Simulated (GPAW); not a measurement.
An input for GPAW 26.7.0 (Bi2SO2 (Pnnm)):

```python
import json
import numpy as np
from gpaw.mpi import world
from gpaw.response.g0w0 import G0W0

gw = G0W0('full.gpw',
    filename='gw',
    kpts=[0, 15],
    bands=(46, 50),
    ecut=65,
    nbands=212,
    integrate_gamma='WS',
    ppa=True)
gw.calculate()
res = {mode: {k: v for k, v in r.items() if k != 'sigma_eskwn'}
       for mode, r in gw.all_results.items()}

if world.rank == 0:
    with open('result.json', 'w') as f:
        json.dump(res, f, default=lambda x: x.tolist())
```

```sh
mpirun -n 8 gpaw python run.py
```

The stored states that it reads are on a 4×2×4 mesh. The structure is orthorhombic, space group Pnnm (No. 58). Conventional cell: a = 3.877 Å, b = 11.964 Å, c = 3.843 Å, α = 90.00°, β = 90.00°, γ = 90.00°. Nearest to Bi lie 4 O at 2.24 to 2.38 Å and 2 S at 3.05 Å. S has 4 Bi at 3.05 Å nearest. O has 4 Bi at 2.24 to 2.38 Å nearest. Farther neighbours and most contacts between anions are not listed.

Q: How long will it take on 8 MPI ranks of Arm Neoverse V1, shared host, and how much memory?

It took 9.5 min; on shared hardware allow 4.7 min to 19 min. Peak host memory was 4.9 GiB.

The screening grows as filled bands × empty bands × pairs of k points, times the square of the screening basis for the matrix.

[Paths, hosts, dates, memory and timing lines, banners, echoed tables and standing remarks are left out of the program output.]

[Logs are printed without paths, hosts, clocks, repeated set-up lines and the standing remarks that a program may print on its own settings, such as how far it seeks lower states.]

[Runs of the session that timed out or met a known fault of the program may be left out.]

[Hosts, paths, dates, database ids (printed as entryN), source tags and the programs' standing remarks are cut or masked in the printed files.]
